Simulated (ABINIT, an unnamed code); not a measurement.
# Excitons of SiC (F-43m): kernels and approximations, part 3 of 3

How far does the k mesh set the exciton binding of SiC (F-43m)?

ABINIT 10.8.3.22 (patched build) and the unnamed code; PBE and many-body steps on it, plane waves. Known limits of the many-body steps: not at the basis limit; bindings not settled in the k mesh.

So far. Step 13 (Empty states on the mesh, 10×10×10 mesh, 18 bands): On this mesh the gap is 1.404 eV.

## Step 14: Denser, shifted k mesh (10×10×10)

This step: Bethe-Salpeter equation on PBE with a scissors shift, plane waves, norm-conserving pseudopotentials.

run.abi reads:

```
acell 3*1.0 Angstrom
rprim 
  -0.000000000000 2.179000000000 2.179000000000
  2.179000000000 -0.000000000000 2.179000000000
  2.179000000000 2.179000000000 -0.000000000000
ntypat 2
znucl 14 6
natom 2
typat 1 2
xred 
  0.000000000000 0.000000000000 0.000000000000
  0.250000000000 0.250000000000 0.250000000000
pp_dirpath "pseudos"
pseudos "Si.upf, C.upf"
ecut 37
ngkpt 10 10 10
nshiftk 1
shiftk 0.11 0.21 0.31
kptopt 3
chksymbreak 0
istwfk *1
occopt 1
irdwfk 1
optdriver 99
bs_calctype 1
mbpt_sciss 0.529 eV
bs_loband 2
nband 6
bs_exchange_term 1
bs_coulomb_term 21
bs_coupling 0
bs_algorithm 2
bs_freq_mesh 0 11 0.1 eV
zcut 0.15 eV
ecuteps 3
ecutwfn 18.5
inclvkb 2
mdf_epsinf 6.96
irdden 1
bs_haydock_niter 300
bs_haydock_tol -0.02 0
indata_prefix "in"
outdata_prefix "out"
tmpdata_prefix "tmp"
```

On the command line:

```sh
abinit run.abi > log
```

Numbers of over 12 decimals in the logs are rounded to 6 here.

What it wrote:

```text
.Version 10.8.3.22 of ABINIT. v10.8.2 released Aug 2026.

 Symmetries : space group F-4 3 m (#216); Bravais cF (face-center cubic)
[... echo of the input left out ...]
== DATASET  1 ==================================================================
-   mpi_nproc: 1, omp_nthreads: -1 (-1 if OMP is not activated)

--- !DatasetInfo
iteration_state: {dtset: 1, }
dimensions: {natom: 2, nkpt: 1000, mband: 6, nsppol: 1, nspinor: 1, nspden: 1, mpw: 544, }
cutoff_energies: {ecut:  18.5, pawecutdg:  -1.0, }
[...]
0.1000   6.2140   0.0033   5.8498   0.0026   6.5821   0.0040
   0.2000   6.2173   0.0066   5.8525   0.0052   6.5861   0.0080
[...]
0.8000   6.2838   0.0271   5.9052   0.0214   6.6667   0.0328
   0.9000   6.3031   0.0307   5.9203   0.0242   6.6900   0.0373

== END DATASET(S) ==============================================================
================================================================================

 -outvars: echo values of variables after computation  --------
           etotal      0.0000000000E+00
            nband           6
             nkpt        1000
          spgroup         216
 [... the other variables as echoed above ...]

 Calculation completed.
```

This step gave:

```
direct gap of the transition levels : 5.115 eV
transitions in the window           : 6000
Coulomb term of one mesh cell       : 0.2140 eV
```

Mean over the three Cartesian directions of q; broadening 0.15 eV; transition window only. Limits: finite bands, cutoff and mesh; exciton not shown settled in the k mesh. ε₂ against photon energy; read off at these points:

```csv
photon energy (eV),BSE,no electron-hole interaction,"Kohn-Sham, no shift"
0.00,0,0,0
0.50,0.0201,0.0132,0.0166
1.00,0.0418,0.0271,0.0344
1.50,0.0672,0.0428,0.055
2.00,0.0992,0.0617,0.0805
2.50,0.143,0.0856,0.115
3.00,0.208,0.118,0.165
3.50,0.317,0.166,0.248
4.00,0.537,0.246,0.423
4.50,1.22,0.411,1.27
5.00,6.16,1.15,3.78
5.50,10.5,3.73,6.40
6.00,18.0,6.05,9.69
6.50,26.9,9.52,17.9
6.60,27.0,10.3,19.0
6.90,16.0,15.1,21.4
7.00,14.0,17.3,20.4
7.40,8.31,21.3,10.9
7.50,7.28,20.9,9.85
8.00,6.70,10.1,10.0
8.50,7.70,9.71,11.9
9.00,4.99,11.9,7.96
9.50,3.46,8.05,5.03
10.00,2.52,5.16,3.59
10.50,1.77,3.70,2.53
```

## Step 15: Two recursion steps

run.abi: that of step 14 with these lines changed.

```diff
@@ -15,6 +15,6 @@
 ecut 37
-ngkpt 10 10 10
+ngkpt 6 6 6
 nshiftk 1
-shiftk 0.11 0.21 0.31
-kptopt 3
+shiftk 0 0 0
+kptopt 1
 chksymbreak 0
@@ -26,17 +26,15 @@
 mbpt_sciss 0.529 eV
-bs_loband 2
+bs_loband 3
 nband 6
 bs_exchange_term 1
-bs_coulomb_term 21
+bs_coulomb_term 11
 bs_coupling 0
 bs_algorithm 2
-bs_freq_mesh 0 11 0.1 eV
+bs_freq_mesh 0 8 0.05 eV
 zcut 0.15 eV
-ecuteps 3
+ecuteps 4
 ecutwfn 18.5
 inclvkb 2
-mdf_epsinf 6.96
-irdden 1
-bs_haydock_niter 300
-bs_haydock_tol -0.02 0
+irdscr 1
+bs_haydock_niter 2
 indata_prefix "in"
```

On the command line:

```sh
abinit run.abi > log
```

What it wrote:

```text
.Version 10.8.3.22 of ABINIT. v10.8.2 released Aug 2026.

 Symmetries : space group F-4 3 m (#216); Bravais cF (face-center cubic)
[... echo of the input left out ...]
== DATASET  1 ==================================================================
-   mpi_nproc: 1, omp_nthreads: -1 (-1 if OMP is not activated)

--- !DatasetInfo
iteration_state: {dtset: 1, }
dimensions: {natom: 2, nkpt: 16, mband: 6, nsppol: 1, nspinor: 1, nspden: 1, mpw: 544, }
cutoff_energies: {ecut:  18.5, pawecutdg:  -1.0, }
electrons: {nelect:   8.00000000E+00, charge:   0.00000000E+00, occopt:   1.00000000E+00, tsmear:   1.00000000E-02, }

 Exciton: Calculation of dielectric properties by solving the Bethe-Salpeter equation
 in frequency domain and reciprocal space on a transitions basis set.
 Based on a program developed by L. Reining, V. Olevano, F. Sottile,
 S. Albrecht, and G. Onida. Incorporated in ABINIT by M. Giantomassi.

.Using double precision arithmetic ; gwpc =  8

[... cell and pseudopotentials left out ...]
--------------------------------------------------------------------------------

 ==== K-mesh for the wavefunctions ====
 Number of points in the irreducible wedge :    16
[... list of points left out ...]
 Together with 24 symmetry operations and time-reversal symmetry
 yields   216 points in the full Brillouin Zone.

 ==== Q-mesh for the screening function ====
 Number of points in the irreducible wedge :    16
[... list of points left out ...]
 Together with 24 symmetry operations and time-reversal symmetry
 yields   216 points in the full Brillouin Zone.

 vcoul_init : cutoff-mode = AUXILIARY_FUNCTION
 q-points for optical limit:   1
     1)      0.000010    0.000020    0.000030
 setmesh: FFT mesh size selected  =    15x   15x   15
[...]
q = (  0.756738  0.000000  0.000000) [r.l.u.]
 q = (  0.000000  0.756738  0.000000) [r.l.u.]
 q = (  0.000000  0.000000  0.756738) [r.l.u.]
 q = (  0.000000  0.655354  0.655354) [r.l.u.]
 q = (  0.655354  0.000000  0.655354) [r.l.u.]
 q = (  0.655354  0.655354  0.000000) [r.l.u.]
 Number of electrons calculated from density =    7.9983; Expected =    8.0000
 average of density, n =  0.057280
 r_s =    1.6093
 omega_plasma =   23.0864 [eV]

. Writing resonant excitonic Hamiltonian on file out_BSR; file size=   0.01 [Gb].
 Writing KS-RPA macroscopic dielectric function without local fields to file: out_RPA_NLF_MDF
 Writing GW-RPA macroscopic dielectric function without local fields to file: out_GW_NLF_MDF
 WARNING: Haydock algorithm did not converge within   2.00E-02 after 2 iterations.
 WARNING: Haydock algorithm did not converge within   2.00E-02 after 2 iterations.
 WARNING: Haydock algorithm did not converge within   2.00E-02 after 2 iterations.
 WARNING: Haydock algorithm did not converge within   2.00E-02 after 2 iterations.
 WARNING: Haydock algorithm did not converge within   2.00E-02 after 2 iterations.
 WARNING: Haydock algorithm did not converge within   2.00E-02 after 2 iterations.
 Writing EXC Macroscopic dielectric function to file: out_EXC_MDF

 Macroscopic dielectric function:
 omega [eV] <KS_RPA_nlf>  <GW_RPA_nlf>  <BSE>
   0.0000   6.5683   0.0000   6.1595   0.0000   3.9872   0.0000
   0.0500   6.5686   0.0020   6.1597   0.0015   3.9858  -0.0084
   0.1000   6.5696   0.0039   6.1605   0.0031   3.9816  -0.0169
[...]
0.4000   6.5893   0.0158   6.1759   0.0124   3.8963  -0.0711
   0.4500   6.5948   0.0178   6.1802   0.0139   3.8714  -0.0812

== END DATASET(S) ==============================================================
================================================================================

 -outvars: echo values of variables after computation  --------
           etotal      0.0000000000E+00
            nband           6
             nkpt          16
          spgroup         216
 [... the other variables as echoed above ...]

 Calculation completed.
```

The run ended normally, though the input holds a fault or crude settings.

The fault put into this input: two recursion steps.

## Step 16: The runs together

```csv
run,mesh,transitions,broadening (eV),direct gap (eV),lowest state (eV),binding (eV),mesh cell's term (eV),tallest peak (eV),height
excitons,6×6×6,1296,0.15,5.082,4.724,0.357,0.350,6.60,34.0
triplet (no exchange term),6×6×6,1296,0.15,5.082,4.716,0.366,0.350,-,-
beyond Tamm-Dancoff,6×6×6,864,0.15,5.082,4.720,0.362,0.350,6.55,34.4
RPA with local fields (no direct term),6×6×6,1296,0.15,5.082,-,-,-,7.20,35.4
model screening,6×6×6,1296,0.15,5.082,-,-,0.357,6.60,34.6
"denser, shifted k mesh (8×8×8)",8×8×8,3072,0.15,5.134,-,-,0.267,6.40,24.3
"denser, shifted k mesh (10×10×10)",10×10×10,6000,0.15,5.115,-,-,0.214,6.60,27.0
```

## Step 17: Results

```
excitons                               : lowest state 4.724 eV (not settled in the k mesh)
triplet (no exchange term)             : lowest state 4.716 eV (not settled in the k mesh)
beyond Tamm-Dancoff                    : lowest state 4.720 eV (not settled in the k mesh)
RPA with local fields (no direct term) : tallest peak 7.2 eV
model screening                        : tallest peak 6.6 eV
denser, shifted k mesh (8×8×8)         : tallest peak 6.4 eV
denser, shifted k mesh (10×10×10)      : tallest peak 6.6 eV
```

**Reading.** On the 6×6×6 mesh the lowest exciton lies at 4.724 eV, 0.357 eV below the direct gap; one cell of the mesh carries a screened Coulomb term of 0.35 eV, so this binding is not shown settled. The rigid shift leaves the direct gap −0.43 eV from the G0W0 value, so all exciton energies with it are off by about as much; bindings are little touched. Triplet (no exchange term), against «excitons (6×6×6)»: the lowest state moves by −0.009 eV (keys changed: bs_exchange_term and bs_freq_mesh). Triplets are dark. Beyond Tamm-Dancoff, against «excitons (6×6×6)»: the lowest state stays within 0.01 eV (keys changed: bs_loband, bs_coupling and bs_freq_mesh). RPA with local fields (no direct term), against «excitons (6×6×6)»: the tallest peak goes from 6.60 eV to 7.20 eV (keys changed: bs_coulomb_term, bs_algorithm, bs_haydock_niter and bs_haydock_tol). Model screening, against «excitons (6×6×6)»: the tallest peak stays (keys changed: bs_coulomb_term, bs_algorithm, irdscr, mdf_epsinf, irdden, bs_haydock_niter and bs_haydock_tol). Denser, shifted k mesh (8×8×8), against «model screening (6×6×6)»: the tallest peak goes from 6.60 eV to 6.40 eV (keys changed: ngkpt, shiftk, kptopt and ecuteps). Denser, shifted k mesh (10×10×10), against «denser, shifted k mesh (8×8×8)»: the tallest peak goes from 6.40 eV to 6.60 eV (keys changed: ngkpt). For «beyond Tamm-Dancoff» the program prints the energy to 0.01 eV alone, so further digits and smaller shifts mean nothing. A rigid shift treats all transitions alike. In the G0W0 table the openings from the upper filled bands to the empty bands at the same k run from +0.80 to +1.19 eV (median +0.80), where the shift is +0.53 eV, so peaks stand off by such differences. Lines within a few meV of each other can be one level split by numerical noise, or distinct levels. Screening is static and electronic alone, and only transitions inside the band window count.

[Paths, hosts, dates, memory and timing lines, banners, echoed tables and standing remarks are left out of the program output.]

[Logs are printed without paths, hosts, clocks, repeated set-up lines and the standing remarks that a program may print on its own settings, such as how far it seeks lower states.]

[Runs of the session that timed out or met a known fault of the program may be left out.]

[Hosts, paths, dates, database ids (printed as entryN), source tags and the programs' standing remarks are cut or masked in the printed files.]

[G0W0 gaps are taken among the corrected bands and points alone; a level outside them can change the order at an edge.]

[Where the unnamed code stands beside ABINIT at settings called matched, ABINIT's density can come from a denser mesh and the files from another edition; pairs whose starting gaps differed by over 0.03 eV were left out, so agreement reads better than it is.]
